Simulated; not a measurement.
## Pt_C (0) in a 128-atom cell of C (Fd-3m)

Aim: the structure, spin and electronic states of Pt_C in C (Fd-3m) with charge 0. The model is a cell of 128 host atoms with 1 C taken out and 1 Pt put in.

Program: an electronic-structure code. Level of theory: plane-wave PAW DFT, PBEsol; relaxation and single points of a defect supercell. Results are calculated unless marked as measured.

### Step 1. The structure

The cell holds 128 atoms: 127 C and 1 Pt. Its edges and angles: a = 10.052 Å, b = 10.052 Å, c = 10.052 Å, α = 60.0°, β = 60.0°, γ = 60.0°. It derives from C (space group Fd-3m). Nearest the centre at fractional (0.500, 0.500, 0.500): Pt85 at 0.00 Å, C86 at 1.54 Å, C54 at 1.54 Å, C78 at 1.54 Å, C84 at 1.54 Å, C53 at 2.51 Å, C55 at 2.51 Å, C83 at 2.51 Å.

Known beforehand: the electronic dielectric constant, 5.87, and the static one, 5.87, from a response run on this crystal (DFPT, PBEsol) at that run's own cell.

The cell's shortest repeat is 10.1 Å.

### Step 2. Geometry, PBEsol

Each atom starts 0.05 Å or so off its site in a random direction: a symmetric start keeps its symmetry, and would miss off-centre moves and Jahn–Teller distortions. Forces are taken at one point at (¼, ¼, ¼).

The input, q0.relax/input.yaml:

```yaml
crystal:
  lattice:
    - [0.0, 1.77688093, 1.77688093]
    - [1.77688093, 0.0, 1.77688093]
    - [1.77688093, 1.77688093, 0.0]
  atoms:
    - { symbol: C, position: [0.0, 0.0, 0.0] }
    - { symbol: C, position: [0.25, 0.25, 0.25] }
  supercell: [4, 4, 4]
  defects: [{ substitution: { at: 84, symbol: Pt } }]
basis:
  ecutwfc: 420
  xc_grid: 2
hamiltonian:
  xc: pbesol
  pseudopotentials: { kind: paw, paw: { folder: soft_1 }, xc_functional: pbe }
kpoints:
  mp_grid: { grid: [1, 1, 1], shift: [0.25, 0.25, 0.25] }
scf:
  occupations: { method: fixed }
  max_iter: 80
output:
  forces: true
  charged_corrections: { epsilon: 5.87, static_epsilon: 5.87 }
relax:
  f_tol: 0.02
  max_steps: 80
  random_displacement: { amplitude: 0.05, seed: 2572 }
checkpoint:
  write: "../q0.relax.run"
  compress: false
  write_wavefunctions: true
  write_every: 100000
```

Command:

```sh
dft run input.yaml --threads 4 --pin off --max-ram 7536MiB --backend cpu --events-out ev --progress --plain --runs-dir out
```

Numbers of over 12 decimals in the logs are rounded to 6 here.

Log:

```text
[... repeated set-up lines and file paths are left out, and long positions are rounded to six places ...]
Engine: dft, aarch64-unknown-linux-gnu
Pseudopotentials: kind: paw
Pseudopotential: C, paw, valence charge 4, recommended cutoff 420 eV (normal), soft_1/C.paw
Pseudopotential: Pt, paw, valence charge 18, recommended cutoff 420 eV (normal), soft_1/Pt.paw
Functional definition: PBEsol
  exchange = pbesol_x
  correlation = pbesol_c
Crystal: 128 atoms, lattice volume = 718.100 Å³
Basis set: ecut = 420 eV, 14163 PW (Γ), exchange–correlation on 144×144×144 points (8 copies of the dense FFT grid, shifted against one another)
Bands: 391, of which v1, the nominal top of the filled ones, is band 263 counted from 1 (262 counted from 0)
Symmetry: 1 space group operations
k-points: 1
Non-local potential: C, projectors of the file, l = 0: 2, l = 1: 2, l = 2: 1
Non-local potential: Pt, projectors of the file, l = 0: 3, l = 1: 2, l = 2: 2, l = 3: 1
PAW form: soft (Blöchl's): semilocal exchange-correlation on the pseudo side does not see the compensation charge
PAW frozen core: C, regenerated for the run's functional, and the local potential with it (the file was generated under x = pbe(κ = 0.804, μ = 0.219515), c = pbe(β = 0.066725))
PAW frozen core: Pt, regenerated for the run's functional, and the local potential with it (the file was generated under x = pbe(κ = 0.804, μ = 0.219515), c = pbe(β = 0.066725))
PAW one-centre angular grid: C, 110 points (default); XC on 64 Gauss nodes
PAW one-centre angular grid: Pt, 590 points (default); XC on 64 Gauss nodes
Initial density: superposition of atomic densities (chi_scale 0.1, normalization cell, long waves kept (reshape's long-wave potential 0.17 eV rms))
Initial wavefunctions: pseudopotential atomic-orbital guess
Functional: x = pbesol(κ = 0.804, μ = 0.123457), c = pbesol(β = 0.046)
SCF iter   1: F=—  HF=-43712.143304 eV  |F-HF|=—  |Δ(HF+E_count)|=         —  Δρ=1.44e-1  dr2=1.06e2  ethr=3.10e-3  ⟨swp⟩=5.0  Hψ=1317  notcnv=0  defer=126
preconditioner: auto → Resta (q_TF=auto, 2.590 Å⁻¹)  ε∞=4.4  [insulator: Δε(μ)=0.298 eV  Ē_g=17.206 eV  n_scr=180 (ndim 8)  ℏωp=31.5 eV  f_vac=0.000  ε∞_Penn≈4.4]
SCF iter   2: F=—  HF=-43683.184933 eV  |F-HF|=—  |Δ(HF+E_count)|=    2.90e1  Δρ=7.67e-2  dr2=3.06e1  ethr=3.10e-3  ⟨swp⟩=3.0  Hψ=664  notcnv=0  defer=124
SCF iter   3: F=—  HF=-43671.868281 eV  |F-HF|=—  |Δ(HF+E_count)|=    1.13e1  Δρ=1.54e-2  dr2=1.82e0  ethr=3.10e-3  ⟨swp⟩=3.0  Hψ=536  notcnv=0  defer=125
SCF iter   4: F=—  HF=-43671.547965 eV  |F-HF|=—  |Δ(HF+E_count)|=   3.20e-1  Δρ=5.63e-3  dr2=2.04e-1  ethr=3.47e-4  ⟨swp⟩=3.0  Hψ=536  notcnv=0  defer=126
SCF iter   5: F=—  HF=-43671.577969 eV  |F-HF|=—  |Δ(HF+E_count)|=   3.00e-2  Δρ=4.19e-3  dr2=1.31e-1  ethr=3.88e-5  ⟨swp⟩=3.0  Hψ=663  notcnv=0  defer=126
SCF iter   6: F=—  HF=-43671.575080 eV  |F-HF|=—  |Δ(HF+E_count)|=   2.89e-3  Δρ=1.35e-3  dr2=1.19e-2  ethr=2.50e-5  ⟨swp⟩=3.0  Hψ=273  notcnv=0  defer=126
SCF iter   7: F=—  HF=-43671.578111 eV  |F-HF|=—  |Δ(HF+E_count)|=   3.03e-3  Δρ=2.32e-3  dr2=4.14e-2  ethr=2.26e-6  ⟨swp⟩=2.0  Hψ=532  notcnv=0  defer=126
SCF iter   8: F=—  HF=-43671.576825 eV  |F-HF|=—  |Δ(HF+E_count)|=   1.29e-3  Δρ=1.03e-3  dr2=8.14e-3  ethr=2.26e-6  ⟨swp⟩=2.0  Hψ=270  notcnv=0  defer=123
SCF iter   9: F=—  HF=-43671.575719 eV  |F-HF|=—  |Δ(HF+E_count)|=   1.11e-3  Δρ=1.23e-4  dr2=1.10e-4  ethr=1.55e-6  ⟨swp⟩=1.0  Hψ=391  notcnv=0  defer=124
SCF iter  10: F=-43671.575726 eV  HF=-43671.575728 eV  |F-HF|=1.88e-6  |Δ(HF+E_count)|=   8.58e-6  Δρ=2.64e-5  dr2=3.93e-6  ethr=1.90e-9  ⟨swp⟩=3.0  Hψ=1452  notcnv=0
SCF 1 converged in 10 iterations: F = -43671.575726 eV  dr2 = 3.93e-6
  greatest PAW one-centre occupation: 1.014 electrons in one spin orbital (limit 2), on the Pt atom at site 84 (counted from 0), in its partial waves of l = 1
relax step   1: F+E_penalty+E_count = -43671.57572605 eV  Δ(F+E_penalty+E_count) = +0.000e0 eV  max|allowed force component| = 2.282e1 eV/Å  Δτ_max = 0.0000 Å  (10 SCF iters, dr2 threshold 1.00e-5 eV, accepted)
[... the SCF cycles and remarks between the steps are left out from here to the last step ...]
relax step   2: F+E_penalty+E_count = -43689.67659651 eV  Δ(F+E_penalty+E_count) = -1.810e1 eV  max|allowed force component| = 9.295e0 eV/Å  Δτ_max = 0.1949 Å  (7 SCF iters, dr2 threshold 1.00e-4 eV, accepted)
relax step   3: F+E_penalty+E_count = -43695.56423609 eV  Δ(F+E_penalty+E_count) = -5.888e0 eV  max|allowed force component| = 1.338e0 eV/Å  Δτ_max = 0.1953 Å  (6 SCF iters, dr2 threshold 1.00e-4 eV, accepted)
relax step   4: F+E_penalty+E_count = -43695.40812343 eV  Δ(F+E_penalty+E_count) = +1.561e-1 eV  max|allowed force component| = 1.861e0 eV/Å  Δτ_max = 0.2000 Å  (6 SCF iters, dr2 threshold 1.00e-4 eV, rejected (line search))
relax step   5: F+E_penalty+E_count = -43695.79893199 eV  Δ(F+E_penalty+E_count) = -2.347e-1 eV  max|allowed force component| = 7.143e-1 eV/Å  Δτ_max = 0.1000 Å  (8 SCF iters, accepted)
relax step   6: F+E_penalty+E_count = -43695.83741149 eV  Δ(F+E_penalty+E_count) = -3.848e-2 eV  max|allowed force component| = 3.930e-1 eV/Å  Δτ_max = 0.0539 Å  (5 SCF iters, dr2 threshold 3.19e-5 eV, accepted)
relax step   7: F+E_penalty+E_count = -43695.53970400 eV  Δ(F+E_penalty+E_count) = +2.977e-1 eV  max|allowed force component| = 1.716e0 eV/Å  Δτ_max = 0.1500 Å  (18 SCF iters, dr2 threshold 4.40e-5 eV, rejected (line search))
relax step   8: F+E_penalty+E_count = -43695.84664808 eV  Δ(F+E_penalty+E_count) = -9.237e-3 eV  max|allowed force component| = 2.478e-1 eV/Å  Δτ_max = 0.0448 Å  (8 SCF iters, accepted)
relax step   9: F+E_penalty+E_count = -43695.73967404 eV  Δ(F+E_penalty+E_count) = +1.070e-1 eV  max|allowed force component| = 9.187e-1 eV/Å  Δτ_max = 0.0401 Å  (5 SCF iters, dr2 threshold 1.86e-5 eV, rejected (line search))
relax step  10: F+E_penalty+E_count = -43695.85388691 eV  Δ(F+E_penalty+E_count) = -7.239e-3 eV  max|allowed force component| = 4.727e-2 eV/Å  Δτ_max = 0.0191 Å  (7 SCF iters, accepted)
relax step  11: F+E_penalty+E_count = -43695.85436642 eV  Δ(F+E_penalty+E_count) = -4.795e-4 eV  max|allowed force component| = 4.102e-2 eV/Å  Δτ_max = 0.0047 Å  (5 SCF iters, accepted)
relax step  12: F+E_penalty+E_count = -43695.85461467 eV  Δ(F+E_penalty+E_count) = -2.483e-4 eV  max|allowed force component| = 2.305e-2 eV/Å  Δτ_max = 0.0025 Å  (5 SCF iters, accepted)
SCF iter   1: F=—  HF=-43695.855836 eV  |F-HF|=—  |Δ(HF+E_count)|=         —  Δρ=4.79e-4  dr2=1.42e-3  ethr=2.72e-6  ⟨swp⟩=5.0  Hψ=513  notcnv=0  defer=126
SCF iter   2: F=—  HF=-43695.855528 eV  |F-HF|=—  |Δ(HF+E_count)|=   3.08e-4  Δρ=1.73e-4  dr2=9.72e-5  ethr=2.70e-7  ⟨swp⟩=2.0  Hψ=538  notcnv=0  defer=120
SCF iter   3: F=—  HF=-43695.854783 eV  |F-HF|=—  |Δ(HF+E_count)|=   7.45e-4  Δρ=6.27e-5  dr2=1.14e-5  ethr=1.85e-8  ⟨swp⟩=2.0  Hψ=534  notcnv=0  defer=120
SCF iter   4: F=—  HF=-43695.854780 eV  |F-HF|=—  |Δ(HF+E_count)|=   2.92e-6  Δρ=8.13e-6  dr2=2.35e-7  ethr=2.17e-9  ⟨swp⟩=2.0  Hψ=534  notcnv=0  defer=120
SCF iter   5: F=-43695.854780 eV  HF=-43695.854780 eV  |F-HF|=1.07e-8  |Δ(HF+E_count)|=   1.35e-8  Δρ=1.99e-6  dr2=2.42e-8  ethr=1.90e-11  ⟨swp⟩=4.0  Hψ=973  notcnv=0
SCF 13 converged in 5 iterations: F = -43695.854780 eV  dr2 = 2.42e-8
relax step  13: F+E_penalty+E_count = -43695.85478038 eV  Δ(F+E_penalty+E_count) = -1.657e-4 eV  max|allowed force component| = 6.924e-3 eV/Å  Δτ_max = 0.0032 Å  (5 SCF iters, accepted)
NSCF: frozen V_eff on 1 k-points
the band table was solved once a step of the walk had ended and its energy, with any forces and stress, was formed, with the checks that follow a solve (1776 applications of the Hamiltonian). They found nothing against the state; [...]
SCF converged after 5 iterations
Free energy (F): -43695.854780 eV
Harris-Foulkes:  -43695.854780 eV  (|F-HF|=1.07e-8)
Internal energy: -43695.854780 eV  (E = F + TS)
E sigma→0 (E₀):  -43695.854780 eV
Fermi energy:    16.423350 eV
--- Per-component energies (eV) ---
  E_band       = 2159.787449
  E_kinetic    = 12099.646885
  E_local      = -9374.135371  (includes V_loc(G=0)·N_el)
  E_nonlocal   = 3135.465317
  E_hartree    = 2691.885506
  E_xc         = -6275.254797
  E_vxc        = -7760.320555  (∫ρ·V_xc dr)
  E_paw        = -21556.884940  (= ΣΔE_a)
  E_vpaw       = -1324.640866  (= ΣTr[D̂ρ^β])
  E_aug_tail   = 0.003682  (compensation charges beyond the density's cutoff)
  E_ewald      = -24419.547855
  E_core_change = 2.966793  (= ΣΔE_core)
  E_smearing   = -0.000000  (= −TS)
  E_closure    = -0.000000  (closes the sum)
  Σ components = -43695.854780   (vs F -43695.854780, Δ=0.00e0)
--- Forces (eV/Å), atoms counted from 1 ---
  atom   1  C      0.00058711     0.00090786     0.00059131
  atom   2  C      0.00010860     0.00026626     0.00127998
  [... 50 atoms left out ...]
  atom  53  C     -0.00483338     0.00374073     0.00487312
  atom  54  C      0.00153947    -0.00677333    -0.00683229
  atom  55  C     -0.00313372     0.00310497     0.00446909
  [... 5 atoms left out ...]
  atom  61  C     -0.00315832     0.00449042     0.00321123
  [... 16 atoms left out ...]
  atom  78  C      0.00057074     0.00328694    -0.00047777
  atom  79  C      0.00307279    -0.00692443     0.00450679
  [... 4 atoms left out ...]
  atom  84  C      0.00034986     0.00084980     0.00508153
  atom  85  Pt     0.00461949    -0.00213154    -0.00223067
  atom  86  C      0.00160535     0.00205751     0.00077867
  atom  87  C     -0.00502521    -0.00617288    -0.00477591
  [... 41 atoms left out ...]
  max |Σ_I F_I| component: 1.44e-5 eV/Å
--- Band table (eV) ---
  k-point 0: bands = ["-84.8031", "-39.2735", "-39.1854", "-39.0512", [... 383 left out ...] "24.7722", "24.8511", "24.8515", "24.8895"]
--- Relaxed structure (13 steps of the walk, 10 accepted, 0 SCFs on fresh bases) ---
  F+E_penalty+E_count = -43695.85478038 eV   max|allowed force component| = 6.924e-3 eV/Å
  atoms:
    - { symbol: C, position: [-0.001130, -8.346954194974536e-5, -9.035435221878296e-5] }
    - { symbol: C, position: [0.061594, 0.062364, 0.062358] }
    [... 50 atoms left out ...]
    - { symbol: C, position: [0.244749, 0.500163, 0.500151] }
    - { symbol: C, position: [0.284344, 0.570275, 0.570262] }
    - { symbol: C, position: [0.245279, 0.500519, 0.752787] }
    [... 5 atoms left out ...]
    - { symbol: C, position: [0.245268, 0.752805, 0.500505] }
    [... 16 atoms left out ...]
    - { symbol: C, position: [0.569357, 0.280426, 0.568113] }
    - { symbol: C, position: [0.499184, 0.245906, 0.751632] }
    [... 4 atoms left out ...]
    - { symbol: C, position: [0.569347, 0.568124, 0.280340] }
    - { symbol: Pt, position: [0.510730, 0.504855, 0.504742] }
    - { symbol: C, position: [0.576750, 0.584070, 0.584132] }
    - { symbol: C, position: [0.500159, 0.502873, 0.758325] }
    [... 41 atoms left out ...]
```

The job ended after 3.7 min (4 threads of Arm Neoverse V1, shared host; peak memory 1.9 GiB).

The steps of the relaxation:

```
step  energy less that of the first step (eV)  largest force component (eV/Å)
   1                                   0.0000                         22.8235
   2                                 -18.1009                          9.2947
   3                                 -23.9885                          1.3384
   4                                 -23.8324                          1.8610
   5                                 -24.2232                          0.7143
   6                                 -24.2617                          0.3930
   7                                 -23.9640                          1.7162
   8                                 -24.2709                          0.2478
   9                                 -24.1639                          0.9187
  10                                 -24.2782                          0.0473
  11                                 -24.2786                          0.0410
  12                                 -24.2789                          0.0231
  13                                 -24.2791                          0.0069
```

Relaxation steps 4, 7, 9 were tried and not accepted.

The atoms that moved most (Å, from the sites as typed, ahead of the random displacement, the mean shift of all atoms taken out):

```
atom      dx      dy      dz  length
 C86   0.306   0.261   0.260   0.479
 C84  -0.189  -0.174   0.094   0.274
 C78  -0.189   0.094  -0.174   0.273
 C54   0.110  -0.139  -0.139   0.226
Pt85   0.067   0.115   0.116   0.177
 C87   0.079   0.066   0.027   0.106
 C93   0.079   0.027   0.066   0.106
C117   0.031   0.054   0.054   0.082
```

The largest force component ends at 0.0069 eV/Å, within the tolerance of 0.02 eV/Å. The energy fell by 24.28 eV, counted from the randomly displaced start.

Neighbours of Pt85 at the end:

```
atom  distance (Å)
 C86         1.845
 C84         1.858
 C78         1.858
 C54         1.866
C117         2.426
 C93         2.487
 C87         2.488
C115         2.529
C109         2.530
 C91         2.549
 C79         2.550
 C61         2.587
 C55         2.587
```

[end of part 1 of 2]

[Logs are printed without paths, hosts, clocks, repeated set-up lines and the standing remarks that a program may print on its own settings, such as how far it seeks lower states.]

[Hosts, paths, dates, database ids (printed as entryN), source tags and the programs' standing remarks are cut or masked in the printed files.]

[A defect's name tells the site on which it was built; relaxed atoms can leave that site.]

[For some hosts the program warned that the k-mesh of the response run may be too coarse for force constants and the static dielectric constant; such warnings are not shown here.]
